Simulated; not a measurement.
# HfSi (Pnma): relaxation for a chemical potential

Wanted: HfSi (Pnma) at rest, in the settings of the defect cells.

Main program and level: unnamed code; plane-wave PAW DFT, r2SCAN; relaxation of a reference phase for chemical potentials; PAW set soft_1.

## (1) The structure

It takes space group Pnma (No. 62, orthorhombic). The conventional cell has a = 6.862 Å, b = 3.768 Å, c = 5.223 Å, α = 90.00°, β = 90.00°, γ = 90.00°. Nearest to Hf lie 7 Si at 2.70 to 2.88 Å. Nearest to Si lie 2 Si at 2.45 Å and 7 Hf at 2.70 to 2.88 Å. Farther neighbours are not listed.

## (2) Reference phase

Lattice and positions are set free, within the symmetry that the program keeps.

r2scan/input.yaml

```yaml
crystal:
  lattice:
    - [6.8623965, 0.0, 0.0]
    - [0.0, 3.7682257, 0.0]
    - [0.0, 0.0, 5.2234472]
  atoms:
    - { symbol: Hf, position: [0.67514414, 0.25, 0.3743924] }
    - { symbol: Hf, position: [0.32485586, 0.75, 0.6256076] }
    - { symbol: Hf, position: [0.82485586, 0.75, 0.8743924] }
    - { symbol: Hf, position: [0.17514414, 0.25, 0.1256076] }
    - { symbol: Si, position: [0.54312423, 0.25, 0.86087047] }
    - { symbol: Si, position: [0.45687577, 0.75, 0.13912953] }
    - { symbol: Si, position: [0.95687577, 0.75, 0.36087047] }
    - { symbol: Si, position: [0.04312423, 0.25, 0.63912953] }
basis:
  ecutwfc: 500
  xc_grid: 2
hamiltonian:
  xc: r2scan
  pseudopotentials: { kind: paw, paw: { folder: soft_1 } }
kpoints:
  mp_grid: { grid: [6, 10, 8] }
scf:
  occupations: { method: fermi_dirac, width: 0.05 }
  max_iter: 150
output:
  forces: true
  stress: true
relax:
  f_tol: 0.01
  max_steps: 60
  cell: {}
checkpoint:
  write: "../r2scan.run"
  compress: false
  write_wavefunctions: false
  write_every: 100000
```

Launch:

```sh
dft run input.yaml --threads 4 --pin off --max-ram 6594MiB --backend cpu --events-out ev --progress --plain --runs-dir out
```

Numbers of over 12 decimals in the logs are rounded to 6 here.

The log of the run:

```text
[... repeated set-up lines and file paths are left out, and long positions are rounded to six places ...]
Engine: dft, aarch64-unknown-linux-gnu
Pseudopotentials: kind: paw
Pseudopotential: Hf, paw, valence charge 26, recommended cutoff 500 eV (meta_gga), soft_1/Hf.paw
Pseudopotential: Si, paw, valence charge 4, recommended cutoff 500 eV (meta_gga), soft_1/Si.paw
Functional definition: r2SCAN
  parameter k0 = 0.174
  parameter k1 = 0.065
  parameter a1 = 4.9479
  exchange = r2scan_x(k0 = k0, k1 = k1, a1 = a1)
  correlation = r2scan_c
Crystal: 8 atoms, lattice volume = 135.073 Å³
Basis set: ecut = 500 eV, 3439 PW (Γ), exchange–correlation on 108×60×80 points (8 copies of the dense FFT grid, shifted against one another)
Bands: 72, of which v1, the nominal top of the filled ones, is band 60 counted from 1 (59 counted from 0)
Symmetry: 8 space group operations
Space group: Pnma (ITA 62), of the structure as read, at distance tolerance 5.1e-5 Å
k-points: 120 of 480
Non-local potential: Hf, projectors of the file, l = 0: 3, l = 1: 2, l = 2: 2, l = 3: 3
Non-local potential: Si, projectors of the file, l = 0: 2, l = 1: 2, l = 2: 1
PAW form: soft (Blöchl's): semilocal exchange-correlation on the pseudo side does not see the compensation charge
PAW frozen core: Hf, regenerated for the run's functional (the file was generated under x = pbe(κ = 0.804, μ = 0.219515), c = pbe(β = 0.066725))
PAW frozen core: Si, regenerated for the run's functional (the file was generated under x = pbe(κ = 0.804, μ = 0.219515), c = pbe(β = 0.066725))
PAW one-centre angular grid: Hf, 974 points (default); XC on 224 Gauss nodes
PAW one-centre angular grid: Si, 302 points (default); XC on 160 Gauss nodes
Initial density: superposition of atomic densities (chi_scale 0.1, normalization cell, long waves kept (reshape's long-wave potential 0.00 eV rms))
Initial wavefunctions: pseudopotential atomic-orbital guess
Functional: x = r2scan, c = r2scan; τ floored in thin density (d = 2e-4 eV/Å³)
iter 1 solved again at ethr=8.87e-4 eV; its pass at ethr=3.10e-3 eV (dr2=1.06e0 eV) is discarded
SCF iter   1: F=—  HF=-65497.750820 eV  |F-HF|=—  |Δ(HF+E_count)|=         —  Δρ=3.20e-2  dr2=1.06e0  dr2_τ=1.78e-1  ethr=8.87e-4  ⟨swp⟩=1.4  Hψ=41256  notcnv=0
preconditioner: auto → Kerker (q_TF=auto, 2.675 Å⁻¹)  [metal: Δε(μ)=0.010 eV  Ē_g=16.618 eV  σ=0.050 eV  W_gap=0.05  n_scr=42 (ndim 8)  ℏωp=33.8 eV  f_vac=0.000  D(μ)=1.67/eV (n_scr^D=4)]
SCF iter   2: F=—  HF=-65498.234693 eV  |F-HF|=—  |Δ(HF+E_count)|=   4.84e-1  Δρ=2.21e-2  dr2=5.53e-1  dr2_τ=1.01e-2  ethr=8.85e-4  ⟨swp⟩=3.1  Hψ=16702  notcnv=0
SCF iter   3: F=—  HF=-65498.306177 eV  |F-HF|=—  |Δ(HF+E_count)|=   7.15e-2  Δρ=6.13e-3  dr2=3.31e-2  dr2_τ=8.50e-3  ethr=4.61e-4  ⟨swp⟩=3.0  Hψ=17961  notcnv=0  defer=1
SCF iter   4: F=—  HF=-65498.285525 eV  |F-HF|=—  |Δ(HF+E_count)|=   2.07e-2  Δρ=2.06e-3  dr2=4.81e-3  dr2_τ=2.61e-4  ethr=2.76e-5  ⟨swp⟩=2.0  Hψ=17004  notcnv=0  defer=27
SCF iter   5: F=—  HF=-65498.283473 eV  |F-HF|=—  |Δ(HF+E_count)|=   2.05e-3  Δρ=9.61e-4  dr2=1.01e-3  dr2_τ=8.88e-5  ethr=4.01e-6  ⟨swp⟩=2.0  Hψ=15601  notcnv=0  defer=27
SCF iter   6: F=—  HF=-65498.283502 eV  |F-HF|=—  |Δ(HF+E_count)|=   2.99e-5  Δρ=1.89e-4  dr2=4.72e-5  dr2_τ=3.33e-6  ethr=8.41e-7  ⟨swp⟩=2.0  Hψ=13902  notcnv=0  defer=27
SCF iter   7: F=—  HF=-65498.283516 eV  |F-HF|=—  |Δ(HF+E_count)|=   1.40e-5  Δρ=5.27e-5  dr2=4.43e-6  dr2_τ=6.52e-8  ethr=3.94e-8  ⟨swp⟩=2.0  Hψ=15837  notcnv=0  defer=27
SCF iter   8: F=—  HF=-65498.283517 eV  |F-HF|=—  |Δ(HF+E_count)|=   3.65e-8  Δρ=1.22e-5  dr2=3.02e-7  dr2_τ=9.51e-9  ethr=3.69e-9  ⟨swp⟩=2.0  Hψ=14575  notcnv=0  defer=27
SCF iter   9: F=-65498.283516 eV  HF=-65498.283517 eV  |F-HF|=2.06e-9  |Δ(HF+E_count)|=   2.35e-8  Δρ=2.45e-6  dr2=1.22e-8  dr2_τ=6.48e-10  ethr=8.33e-11  ⟨swp⟩=5.0  Hψ=35779  notcnv=0
SCF 1 converged in 9 iterations: F = -65498.283516 eV  dr2 = 1.22e-8
  greatest PAW one-centre occupation: 0.998 electrons in one spin orbital (limit 2), on the Hf atom at site 3 (counted from 0), in its partial waves of l = 3
relax step   1: F+E_penalty+E_count = -65498.28351650 eV  Δ(F+E_penalty+E_count) = +0.000e0 eV  max|allowed force component| = 3.003e-2 eV/Å  Δτ_max = 0.0000 Å  P = +0.387 GPa  Ω = 135.073 Å³  (9 SCF iters, dr2 threshold 1.00e-7 eV, accepted)
[... the SCF cycles and remarks between the steps are left out from here to the last step ...]
relax step   2: F+E_penalty+E_count = -65498.28242789 eV  Δ(F+E_penalty+E_count) = +1.089e-3 eV  max|allowed force component| = 6.050e-2 eV/Å  Δτ_max = 0.0113 Å  P = -0.465 GPa  Ω = 135.820 Å³  energy of the carried Pulay correction = -9.662e-5 eV  (7 SCF iters, dr2 threshold 5.27e-7 eV, rejected (line search))
relax step   3: F+E_penalty+E_count = -65498.28423857 eV  Δ(F+E_penalty+E_count) = -7.221e-4 eV  max|allowed force component| = 2.973e-3 eV/Å  Δτ_max = 0.0031 Å  P = +0.035 GPa  Ω = 135.372 Å³  energy of the carried Pulay correction = -3.865e-5 eV  (10 SCF iters, accepted)
relax step   4: F+E_penalty+E_count = -65498.28425331 eV  Δ(F+E_penalty+E_count) = -1.473e-5 eV  max|allowed force component| = 2.091e-3 eV/Å  Δτ_max = 0.0007 Å  P = +0.004 GPa  Ω = 135.401 Å³  energy of the carried Pulay correction = -4.240e-5 eV  (6 SCF iters, dr2 threshold 1.39e-8 eV, accepted)
Initial wavefunctions: pseudopotential atomic-orbital guess (no wavefunctions were taken with the density)
iter 1 solved again at ethr=1.35e-7 eV; its pass at ethr=3.10e-3 eV (dr2=1.62e-4 eV) is discarded
SCF iter   1: F=—  HF=-65498.284291 eV  |F-HF|=—  |Δ(HF+E_count)|=         —  Δρ=1.54e-5  dr2=9.97e-9  dr2_τ=3.83e-9  ethr=1.35e-7  ⟨swp⟩=3.2  Hψ=56941  notcnv=0
eigensolver tolerance schedule: the retry pair's looser diagonalisation over-reported the residual by 16291.96 of it (diagonalisation noise at 2.47 of the residual, at the tolerance the schedule requests for it); [...]
SCF iter   2: F=—  HF=-65498.284296 eV  |F-HF|=—  |Δ(HF+E_count)|=   5.30e-6  Δρ=7.84e-6  dr2=4.09e-9  dr2_τ=1.52e-8  ethr=8.31e-12  ⟨swp⟩=3.9  Hψ=23977  notcnv=0
SCF iter   3: F=—  HF=-65498.284297 eV  |F-HF|=—  |Δ(HF+E_count)|=   4.70e-7  Δρ=2.98e-6  dr2=1.45e-9  dr2_τ=2.07e-9  ethr=3.40e-12  ⟨swp⟩=2.0  Hψ=15404  notcnv=0
SCF iter   4: F=—  HF=-65498.284297 eV  |F-HF|=—  |Δ(HF+E_count)|=   7.28e-8  Δρ=4.64e-7  dr2=3.03e-10  dr2_τ=3.96e-11  ethr=1.21e-12  ⟨swp⟩=2.0  Hψ=13926  notcnv=0
SCF iter   5: F=-65498.284297 eV  HF=-65498.284297 eV  |F-HF|=2.76e-10  |Δ(HF+E_count)|=  6.26e-10  Δρ=2.08e-7  dr2=3.76e-11  dr2_τ=8.02e-12  ethr=1.00e-12  ⟨swp⟩=4.0  Hψ=37276  notcnv=0
SCF 5 converged in 5 iterations: F = -65498.284297 eV  dr2 = 3.76e-11
relax step   5: F+E_penalty+E_count = -65498.28429691 eV  Δ(F+E_penalty+E_count) = -4.360e-5 eV  max|allowed force component| = 2.101e-3 eV/Å  Δτ_max = 0.0000 Å  P = +0.004 GPa  Ω = 135.401 Å³  stress off target by 7.49e-3 GPa  SCF on the basis re-selected at this cell (its energy is not comparable with the rows above)  (5 SCF iters)
basis re-selected at this cell: Δ(F+E_penalty+E_count) = -4.360e-5 eV, ΔP = -0.000 GPa vs the last step (what re-selecting the basis moved, of the pressure what is left beyond the Pulay correction that the steps carried, after the strain that the cell walked [...]
SCF converged after 5 iterations
Free energy (F): -65498.284297 eV
Harris-Foulkes:  -65498.284297 eV  (|F-HF|=2.76e-10)
Internal energy: -65498.270712 eV  (E = F + TS)
E sigma→0 (E₀):  -65498.277505 eV
Entropy (-TS):   -0.013584 eV (-1.698 meV/atom)
Fermi energy:    16.578043 eV
--- Per-component energies (eV) ---
  E_band       = -106.766882
  E_kinetic    = 1808.725550
  E_local      = -28114.353597  (includes V_loc(G=0)·N_el)
  E_nonlocal   = 309.803904
  E_hartree    = 13707.334469
  E_xc         = -1224.553288
  E_vxc        = -1335.560981  (∫ρ·V_xc dr)
  E_paw        = -32953.620087  (= ΣΔE_a)
  E_vpaw       = -254.656399  (= ΣTr[D̂ρ^β])
  E_aug_tail   = 0.000377  (compensation charges beyond the density's cutoff)
  E_vtau       = 64.605558  (kinetic-family band-sum trace: ∫τ·v_τ [+ j·A + Jᵃ·Aᵃ] dr)
  E_ewald      = -19032.588525
  E_core_change = 0.980484  (= ΣΔE_core)
  E_smearing   = -0.013584  (= −TS)
  E_closure    = -0.000000  (closes the sum)
  Σ components = -65498.284297   (vs F -65498.284297, Δ=0.00e0)
--- Forces (eV/Å), atoms counted from 1 ---
  atom   1  Hf    -0.00083394    -0.00000000    -0.00006705
  atom   2  Hf     0.00083394     0.00000000     0.00006705
  atom   3  Hf     0.00083394     0.00000000    -0.00006705
  atom   4  Hf    -0.00083394    -0.00000000     0.00006705
  atom   5  Si    -0.00090198     0.00000000    -0.00210098
  atom   6  Si     0.00090198     0.00000000     0.00210098
  atom   7  Si     0.00090198    -0.00000000    -0.00210098
  atom   8  Si    -0.00090198    -0.00000000     0.00210098
  max |Σ_I F_I| component: 7.05e-18 eV/Å
--- Stress (GPa, compression-positive) ---
        0.000574       0.000000      -0.000000
        0.000000       0.007486       0.000000
       -0.000000       0.000000       0.002550
  P = ⅓ Tr σ = 0.0035 GPa (0.035 kbar)
--- Relaxed structure (4 steps of the walk, 3 accepted, 1 SCFs on fresh bases) ---
  F+E_penalty+E_count = -65498.28429691 eV   max|allowed force component| = 2.101e-3 eV/Å   (the final SCF, on the basis selected at the relaxed cell)
  cell:  # Å, volume = 135.4007 Å³
    - [6.864150, 0, 0]
    - [0, 3.774690, 0]
    - [0, 0, 5.225802]
  atoms:
    - { symbol: Hf, position: [0.675576, 0.250000, 0.373951] }
    - { symbol: Hf, position: [0.324424, 0.750000, 0.626049] }
    - { symbol: Hf, position: [0.824424, 0.750000, 0.873951] }
    - { symbol: Hf, position: [0.175576, 0.250000, 0.126049] }
    - { symbol: Si, position: [0.542891, 0.250000, 0.860991] }
    - { symbol: Si, position: [0.457109, 0.750000, 0.139009] }
    - { symbol: Si, position: [0.957109, 0.750000, 0.360991] }
    - { symbol: Si, position: [0.042891, 0.250000, 0.639009] }
```

It took 3.6 min on 4 threads of Arm Neoverse V1, shared host; peak memory 1.3 GiB; 14 min of CPU time.

The steps of the relaxation:

```
step  energy less that of the first step (eV)  largest force component (eV/Å)  pressure (GPa)  volume (Å³)
   1                                   0.0000                          0.0300            0.39       135.07
   2                                   0.0011                          0.0605           -0.46       135.82
   3                                  -0.0007                          0.0030            0.04       135.37
   4                                  -0.0007                          0.0021            0.00       135.40
  5*                                  -0.0008                          0.0021            0.00       135.40
```

Relaxation steps marked * repeat the geometry before them on a plane-wave basis chosen anew for their cell, so energy and pressure can jump there. Relaxation step 2 was tried and not accepted.

Forces are held to the 8 operations that the run works with; a distortion that breaks them can't arise in this run.

```
conventional cell, symmetrised  before  after  change
                         a (Å)   6.862  6.864  +0.0 %
                         b (Å)   3.768  3.775  +0.2 %
                         c (Å)   5.223  5.226  +0.0 %
              volume (Å³/atom)   16.88  16.93  +0.2 %
```

Final coordinates:

```xyz
8
Lattice="6.8641 0.0000 0.0000 0.0000 3.7747 0.0000 0.0000 0.0000 5.2258" Properties=species:S:1:pos:R:3 pbc="T T T"
Hf    4.6373    0.9437    1.9542
Hf    2.2269    2.8310    3.2716
Hf    5.6590    2.8310    4.5671
Hf    1.2052    0.9437    0.6587
Si    3.7265    0.9437    4.4994
Si    3.1377    2.8310    0.7264
Si    6.5697    2.8310    1.8865
Si    0.2944    0.9437    3.3393
```

Numbers from this step:

```yaml
energy_per_atom_on_the_program_s_zero: -8187.2847 eV
```

## (3) Summary of results

| Item | Value |
| --- | --- |
| formation energy from Hf (hcp) and Si (diamond) | -0.856 eV/atom |
| volume per atom, start and end | 16.88 and 16.93 Å³ |
| cell vectors at the end, lengths | 6.864, 3.775, 5.226 Å |

**Reading.** The cell grew by 0.2 % in volume. The energy per atom is on the program's own zero and has a meaning only in differences between runs alike.

[Logs are printed without paths, hosts, clocks, repeated set-up lines and the standing remarks that a program may print on its own settings, such as how far it seeks lower states.]

[Elemental Th, Pa, Ac and Ra were run at their measured lattice, without relaxation.]

[Hosts, paths, dates, database ids (printed as entryN), source tags and the programs' standing remarks are cut or masked in the printed files.]
